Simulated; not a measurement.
# NbB2 (P6/mmm): Migdal–Eliashberg transition temperature, part 2 of 2

What Tc do the phonons of NbB2 (P6/mmm) give, and how does it depend on μ*? The cell shown first is a relaxed one, from steps not shown here.

DFT PBEsol, scalar-relativistic, plane waves, PAW.

So far, log mean phonon energy ħω_log (meV): step 2 (coupling and resistivity: q 3×3×2, k 9×9×6, scattering …) 24.2.

### Step 3. Coupling and resistivity: q 3×3×3, k 12×12×9, scattering 18×18×12

The next rung changes the q mesh, which sets the reach of the force constants and couplings; the k mesh of the density and its response; the scattering mesh, which samples the Fermi surface; the phonon self-energy between the q points, now taken in.

File input.yaml:

```yaml
crystal:
  lattice:
    - [3.0924083099, 0.0, 0.0]
    - [-1.546204155, 2.6781041553, 0.0]
    - [0.0, 0.0, 3.2952782237]
  atoms:
    - { symbol: Nb, position: [0.0, 0.0, 0.0] }
    - { symbol: B, position: [0.3333333333, 0.6666666667, 0.5] }
    - { symbol: B, position: [0.6666666667, 0.3333333333, 0.5] }
kpoints:
  mp_grid: { grid: [12, 12, 9] }
hamiltonian:
  xc: pbesol
scf:
  occupations: { method: methfessel_paxton, width: 0.2 }
output:
  eigenvalues: true
phonons:
  method: dfpt
  qmesh: [3, 3, 3]
  temperatures: { t_max: 1000, t_step: 50 }
  qpath:
    path:
      - [[0.0, 0.0, 0.0], [0.5, 0.0, 0.0], [0.33333333, 0.33333333, 0.0], [0.0, 0.0, 0.0], [0.0, 0.0, 0.5], [0.5, 0.0, 0.5], [0.33333333, 0.33333333, 0.5], [0.0, 0.0, 0.5]]
      - [[0.5, 0.0, 0.5], [0.5, 0.0, 0.0]]
      - [[0.33333333, 0.33333333, 0.5], [0.33333333, 0.33333333, 0.0]]
    npoints: 10
  electrical_resistivity:
    mesh: [18, 18, 12]
    temperatures: [20.0, 50.0, 80.0, 100.0, 150.0, 200.0, 273.0, 300.0, 400.0, 500.0, 600.0, 800.0]
  superconductivity: { mesh: [18, 18, 12] }
```

On the command line:

```console
$ dft run input.yaml --threads 8 --pin off --max-ram 16384MiB --backend cpu --events-out ev --progress --plain --runs-dir out
```

Numbers of over 12 decimals in the logs are rounded to 6 here.

The log of the run:

```text
[...]
Crystal: 3 atoms, lattice volume = 27.291 Å³
Basis set: ecut = 420 eV, 551 PW (Γ), exchange–correlation on 48×48×48 points (8 copies of the dense FFT grid, shifted against one another)
Bands: 14, of which v1, the nominal top of the filled ones, is band 10 counted from 1 (9 counted from 0)
Symmetry: 24 space group operations
k-points: 95 of 1296
[...]
SCF iter   1: F=—  HF=-4803.157090 eV  |F-HF|=—  |Δ(HF+E_count)|=         —  Δρ=4.38e-3  dr2=6.70e-3  ethr=1.77e-3  ⟨swp⟩=5.2  Hψ=6773  notcnv=0
[...]
SCF iter   8: F=-4803.155074 eV  HF=-4803.155074 eV  |F-HF|=9.09e-13  |Δ(HF+E_count)|=  4.09e-11  S|Δr|=    0.00e0  Δρ=5.71e-8  dr2=2.73e-13  ethr=1.00e-12  ⟨swp⟩=6.0  Hψ=5460  notcnv=0
SCF 1 converged in 8 iterations: F = -4803.155074 eV  dr2 = 2.73e-13
[...]
NSCF: frozen V_eff on 95 k-points
[...]
SCF iter   1: F=—  HF=-4803.157090 eV  |F-HF|=—  |Δ(HF+E_count)|=         —  Δρ=4.38e-3  dr2=6.70e-3  ethr=1.77e-3  ⟨swp⟩=5.2  Hψ=6773  notcnv=0
[...]
SCF iter   8: F=-4803.155074 eV  HF=-4803.155074 eV  |F-HF|=1.82e-12  |Δ(HF+E_count)|=  4.00e-11  S|Δr|=    0.00e0  Δρ=5.66e-8  dr2=2.68e-13  ethr=1.00e-12  ⟨swp⟩=3.0  Hψ=3469  notcnv=0
SCF 2 converged in 8 iterations: F = -4803.155074 eV  dr2 = 2.68e-13
[...]
SCF converged after 8 iterations
[...]
Free energy (F): -4803.155074 eV
[...]
Internal energy: -4803.151437 eV  (E = F + TS)
E sigma→0 (E₀):  -4803.154165 eV
Entropy (-TS):   -0.003637 eV (-1.212 meV/atom)
Fermi energy:    18.652255 eV
[...]
--- Band table (eV; the first three rows and the last of 95) ---
  k-point 0: bands = [... 6 lower, 14.2583, 14.2877, 15.5248, 19.9227, 19.9227, 21.8595, 21.8595, 22.9307]
  k-point 1: bands = [... 6 lower, 14.3992, 14.3992, 16.1584, 19.2023, 19.2023, 21.4188, 21.4188, 22.9950]
  k-point 2: bands = [... 6 lower, 14.8178, 14.8178, 17.2056, 18.1186, 18.1186, 20.3379, 20.3379, 22.9569]
  k-point 94: bands = [... 6 lower, 12.3740, 14.2932, 14.2932, 20.8870, 23.1040, 23.1040, 23.9604, 23.9604]
[...]
ASR residual: 3.324e-5 → 0.000e0 eV/Å²; symmetrization residual: 9.341e-8 eV/Å²
  ASR residual per site (eV/Å²): 3.32e-5 7.07e-6 7.07e-6
  Γ frequencies (cm⁻¹): 0.00 0.00 0.00 442.29 442.29 493.15 545.36 820.29 820.29
--- Phonons (arbitrary-q DFPT): 6 irreducible q on the 3×3×3 mesh ---
[...]
interpolated dispersion: 93 rows × 9 modes
[...]
--- Electrical resistivity: potentials and phonons of a 3×3×3 supercell ---
[...]
at the Fermi level of each mesh (of a tensor a third of its trace):
[...]
18×18×12                     0.4986              8.0906    0.6761    0.6571          32.710
          9×9×6                     0.5142              7.2757    0.7007    0.6916          32.064
  resistivity on the deck's mesh, µΩ·cm:
[...]
20.00     2.7464e-4              no     3.0089e-4     3.0089e-4     2.2214e-4       6.7626e-4         4.3240e-4
     50.00     9.9663e-2              no     1.0329e-1     1.0329e-1     9.2418e-2       1.8479e-1         1.0380e-1
     80.00     6.6317e-1              no     6.7652e-1     6.7652e-1     6.3647e-1       8.9919e-1         6.7328e-1
    100.00      1.2558e0              no      1.2784e0      1.2784e0      1.2105e0        1.5417e0          1.2700e0
    150.00      3.0420e0              no      3.1015e0      3.1015e0      2.9230e0        3.3920e0          3.0680e0
    200.00      5.0493e0              no      5.1584e0      5.1584e0      4.8311e0        5.4432e0          5.0853e0
    273.00      8.1719e0              no      8.3654e0      8.3654e0      7.7849e0        8.6005e0          8.2235e0
    300.00      9.3479e0              no      9.5747e0      9.5747e0      8.8944e0        9.7842e0          9.4062e0
    400.00      1.3678e1              no      1.4032e1      1.4032e1      1.2971e1        1.4149e1          1.3765e1
    500.00      1.7903e1              no      1.8383e1      1.8383e1      1.6941e1        1.8439e1          1.8019e1
    600.00      2.2010e1              no      2.2615e1      2.2615e1      2.0799e1        2.2649e1          2.2157e1
    800.00      2.9942e1              no      3.0791e1      3.0791e1      2.8246e1        3.0915e1          3.0151e1
[...]
vibrations of 27 cells: unjudged by the run; compare a larger repeat
[...]
at the force constants' own smearing the fine mesh and the k-points of their solves give squared frequencies that differ by 10.8 % of the larger at the most, at (0.3333, 0.3333, 0.3333)
--- Superconductivity: potentials and phonons of a 3×3×3 supercell ---
           mesh         λ    ħω_log (meV)  μ* declared at (meV)
       18×18×12    0.6761          32.710               45.805
          9×9×6    0.7007          32.064               44.947
  λ by the species' shares of the modes' patterns: Nb 0.4647, B 0.2114
[...]
0.08     14.272        14.896        13.506        13.533        14.221        14.199         14.199
      0.10     12.106        12.583        11.152        11.171        11.874        11.850         11.852
      0.12     10.080        10.441         9.051         9.062         9.773         9.746          9.750
      0.13      9.126         9.438         8.096         8.103         8.814         8.787          8.792
      0.14      8.213         8.481         7.205         7.207         7.916         7.888          7.895
      0.16      6.520         6.716         5.609         5.605         6.301         6.272          6.281
      0.20      3.718         3.814         3.140         3.126         3.761         3.732          3.745
[...]
vibrations of 27 cells: unjudged by the run; compare a larger repeat
[...]
```

Elapsed: 4.6 min, on 8 threads of Arm Neoverse V1, shared host; peak memory 3.4 GiB; 35 min of CPU time.

This step gave:

* zero point energy: 0.2679 eV/cell
* highest frequency, solved or plainly interpolated: 827 cm⁻¹
* Debye temperature (second moment): 985 K
* resistivity at 300 K: 9.348 μΩ cm, mean of the axes
* coupling constant λ: 0.6761
* density of states at the Fermi level: 0.4986 states/eV a spin and cell
* log mean phonon energy ħω_log: 32.71 meV
* transport coupling constant λ_tr: 0.6403, 0.6403, 0.6906 (xx, yy, zz)
* Drude plasma energy: 7.875, 7.875, 8.506 eV (xx, yy, zz)
* resistivity times mean free path: 6.972, 6.972, 5.914 × 10⁻¹⁶ Ω m² (xx, yy, zz)
* second-moment phonon energy ħω₂: 45.80 meV

Transition temperatures:

```csv
μ*,McMillan Tc (K),Allen–Dynes Tc (K),isotropic Fermi-surface Tc (K),isotropic full bandwidth Tc (K),anisotropic Fermi-surface Tc (K),anisotropic full bandwidth Tc (K),anisotropic narrow window Tc (K)
0.08,14.3,14.9,13.5,13.5,14.2,14.2,14.2
0.1,12.1,12.6,11.2,11.2,11.9,11.9,11.9
0.12,10.1,10.4,9.05,9.06,9.77,9.75,9.75
0.13,9.13,9.44,8.1,8.1,8.81,8.79,8.79
0.14,8.21,8.48,7.2,7.21,7.92,7.89,7.89
0.16,6.52,6.72,5.61,5.6,6.3,6.27,6.28
0.2,3.72,3.81,3.14,3.13,3.76,3.73,3.75
```

The Eliashberg function α²F has structure finer than the step of the table below, so its rows give means over 2.5 meV, whole bins alone (the curve runs from 0.4 to 102 meV). Peaks (meV: height): α²F 20.42: 0.532, 28.43: 0.650, 62.06: 0.451, 65.26: 0.455, 97.29: 0.739; α²F tr 26.83: 0.705, 62.06: 0.508, 65.26: 0.498, 97.29: 0.714.

Table of Eliashberg function α²F by phonon energy; means over each step:

```
phonon energy (meV)      α²F   α²F tr
                2.5   2.2e-5        0
                5.0   3.6e-4   8.8e-5
                7.5  0.00151   5.3e-4
               10.0  0.00357  0.00181
               12.5  0.00754  0.00498
               15.0   0.0169   0.0135
               17.5   0.0602   0.0492
               20.0    0.411    0.331
               22.5    0.447    0.434
               25.0    0.562    0.594
               27.5    0.609    0.615
               30.0    0.111   0.0930
               32.5        0        0
               35.0        0        0
               37.5        0        0
               40.0        0        0
               42.5        0        0
               45.0        0        0
               47.5        0        0
               50.0        0        0
               52.5   0.0486   0.0422
               55.0   0.0981    0.108
               57.5   0.0971    0.104
               60.0    0.166    0.171
               62.5    0.382    0.416
               65.0    0.375    0.406
               67.5    0.301    0.312
               70.0    0.173    0.176
               72.5   0.0671   0.0607
               75.0   0.0311   0.0267
               77.5   0.0354   0.0323
               80.0   0.0417   0.0410
               82.5   0.0522   0.0549
               85.0   0.0554   0.0650
               87.5   0.0400   0.0465
               90.0   0.0521   0.0570
               92.5   0.0755   0.0824
               95.0    0.181    0.196
               97.5    0.576    0.555
              100.0    0.150    0.122
```

Eliashberg function α²F against phonon energy; read off at these points:

| phonon energy (meV) | α²F | Nb | B |
| --- | --- | --- | --- |
| 0.4 | 0 | 0 | 0 |
| 2.8 | 0 | 0 | 0 |
| 6.0 | 8.0e-4 | 6.0e-4 | 1.0e-4 |
| 8.4 | 0.002 | 0.0017 | 3.0e-4 |
| 11.6 | 0.0056 | 0.0048 | 8.0e-4 |
| 14.0 | 0.0116 | 0.0101 | 0.0015 |
| 17.2 | 0.0419 | 0.0381 | 0.0038 |
| 19.6 | 0.398 | 0.383 | 0.0154 |
| 20.4 | 0.532 | 0.516 | 0.0167 |
| 22.0 | 0.422 | 0.412 | 0.0104 |
| 25.2 | 0.577 | 0.570 | 0.0071 |
| 27.6 | 0.635 | 0.625 | 0.0098 |
| 28.4 | 0.650 | 0.643 | 0.0065 |
| 30.8 | 0 | 0 | 0 |
| 33.2 | 0 | 0 | 0 |
| 36.4 | 0 | 0 | 0 |
| 38.8 | 0 | 0 | 0 |
| 41.2 | 0 | 0 | 0 |
| 44.4 | 0 | 0 | 0 |
| 46.8 | 0 | 0 | 0 |
| 50.0 | 0 | 0 | 0 |
| 52.5 | 0.0195 | 0.0024 | 0.0171 |
| 55.7 | 0.0932 | 0.0061 | 0.087 |
| 58.1 | 0.0984 | 0.005 | 0.0934 |
| 61.3 | 0.353 | 0.0174 | 0.336 |
| 62.1 | 0.451 | 0.0145 | 0.436 |
| 63.7 | 0.336 | 0.0085 | 0.327 |
| 65.3 | 0.455 | 0.009 | 0.446 |
| 66.1 | 0.323 | 0.0059 | 0.317 |
| 69.3 | 0.199 | 0.0011 | 0.198 |
| 71.7 | 0.108 | 4.0e-4 | 0.108 |
| 74.9 | 0.0303 | 2.0e-4 | 0.0301 |
| 77.3 | 0.0347 | 2.0e-4 | 0.0345 |
| 80.5 | 0.0432 | 2.0e-4 | 0.043 |
| 82.9 | 0.0547 | 2.0e-4 | 0.0545 |
| 85.3 | 0.0547 | 2.0e-4 | 0.0545 |
| 88.5 | 0.0303 | 1.0e-4 | 0.0301 |
| 90.9 | 0.0664 | 3.0e-4 | 0.0661 |
| 94.1 | 0.0869 | 3.0e-4 | 0.0866 |
| 96.5 | 0.533 | 0.0012 | 0.532 |
| 97.3 | 0.739 | 0.0012 | 0.738 |
| 99.7 | 0.179 | 1.0e-4 | 0.178 |
| 102.1 | 0.0013 | 0 | 0.0013 |

Anisotropic full-bandwidth solution, weighted at the Fermi level. Gaps:

| mu* | T (K) | mean gap (meV) | 5 % (meV) | 95 % (meV) | mean Z |
| --- | --- | --- | --- | --- | --- |
| 0.1 | 2.96 | 1.8 | 1.3 | 2.16 | 1.67 |
| 0.1 | 5.93 | 1.72 | 1.24 | 2.06 | 1.67 |
| 0.1 | 8.89 | 1.39 | 1.01 | 1.67 | 1.67 |
| 0.1 | 10.7 | 0.945 | 0.687 | 1.13 | 1.67 |
| 0.13 | 2.2 | 1.31 | 0.898 | 1.59 | 1.67 |
| 0.13 | 4.39 | 1.25 | 0.86 | 1.52 | 1.67 |
| 0.13 | 6.59 | 1.01 | 0.698 | 1.23 | 1.67 |
| 0.13 | 7.91 | 0.683 | 0.475 | 0.832 | 1.67 |
| 0.16 | 1.57 | 0.915 | 0.594 | 1.14 | 1.67 |
| 0.16 | 3.14 | 0.872 | 0.568 | 1.08 | 1.67 |
| 0.16 | 4.7 | 0.703 | 0.46 | 0.871 | 1.67 |
| 0.16 | 5.64 | 0.476 | 0.312 | 0.589 | 1.67 |

The dTc/da2F by phonon energy:

```
phonon energy (meV)  dTc/da2F (K/meV)
                  5                 -
                 10              4.55
                 15              3.92
                 20              3.39
                 25              2.96
                 30              2.62
                 35              2.34
                 40              2.11
                 45              1.92
                 50              1.75
                 55              1.61
                 60              1.48
                 65              1.38
                 70              1.28
                 75              1.20
                 80              1.12
                 85              1.05
                 90             0.991
                 95             0.936
                100             0.885
```

Share of the Fermi-level states against lambda of a state:

```
lambda of a state  share of the Fermi-level states
            0.372                                0
            0.403                           2.0e-4
            0.434                           0.0359
            0.465                           0.0202
            0.495                           0.0695
            0.526                           0.0199
            0.557                           0.0641
            0.588                           0.0389
            0.619                           0.0758
            0.649                           0.0406
            0.680                            0.128
            0.711                            0.135
            0.742                            0.171
            0.773                           0.0431
            0.803                           0.0537
            0.834                            0.062
            0.865                           0.0294
            0.896                           0.0078
            0.927                           0.0036
            0.957                           4.0e-4
            0.988                           3.0e-4
            1.020                                0
            1.050                                0
            1.080                           1.0e-4
```

### Step 4. What came out

```json
{"meshes": "q 3×3×3, k 12×12×9, scattering 18×18×12", "coupling constant λ": "0.676", "log mean phonon energy ħω_log": "32.7 meV", "Allen–Dynes Tc at μ* = 0.1": "12.6 K", "Allen–Dynes Tc at μ* = 0.13": "9.44 K", "anisotropic Eliashberg Tc at μ* = 0.1": "11.9 K", "anisotropic Eliashberg Tc at μ* = 0.13": "8.79 K"}
```

In words: In the last run (PBEsol, q 3×3×3, k 12×12×9, scattering 18×18×12), with λ = 0.68 and ħω_log = 32.7 meV, Tc at μ* = 0.13 is 9.1 K by McMillan's formula, 9.4 K by Allen and Dynes's and 8.8 K by the anisotropic Eliashberg equations. Raising μ* from 0.10 to 0.16 lowers the Allen–Dynes value from 13 to 6.7 K. The mean gap at a quarter of Tc gives 2Δ/k_B Tc = 3.46, against 3.53 in weak-coupling theory. The gap spreads from 0.90 to 1.6 meV over nine tenths of the Fermi surface. By the run's own test λ is not converged in the fine mesh: it moves by 4 % between the two finest, and by up to 17 % in the other runs. The run's transport test calls it not converged in the mesh; ρ(300 K) moves by 33 % in the component that moves most. Over the runs, λ takes the values 0.927 and 0.676, in the order shown. μ* is a typed number, phonons are harmonic, and spin fluctuations are left out; at μ* = 0.13 McMillan's formula turns 1 % in λ into about 3.1 % in Tc.

[Logs are printed without paths, hosts, clocks, repeated set-up lines and the standing remarks that a program may print on its own settings, such as how far it seeks lower states.]

[Hosts, paths, dates, database ids (printed as entryN), source tags and the programs' standing remarks are cut or masked in the printed files.]
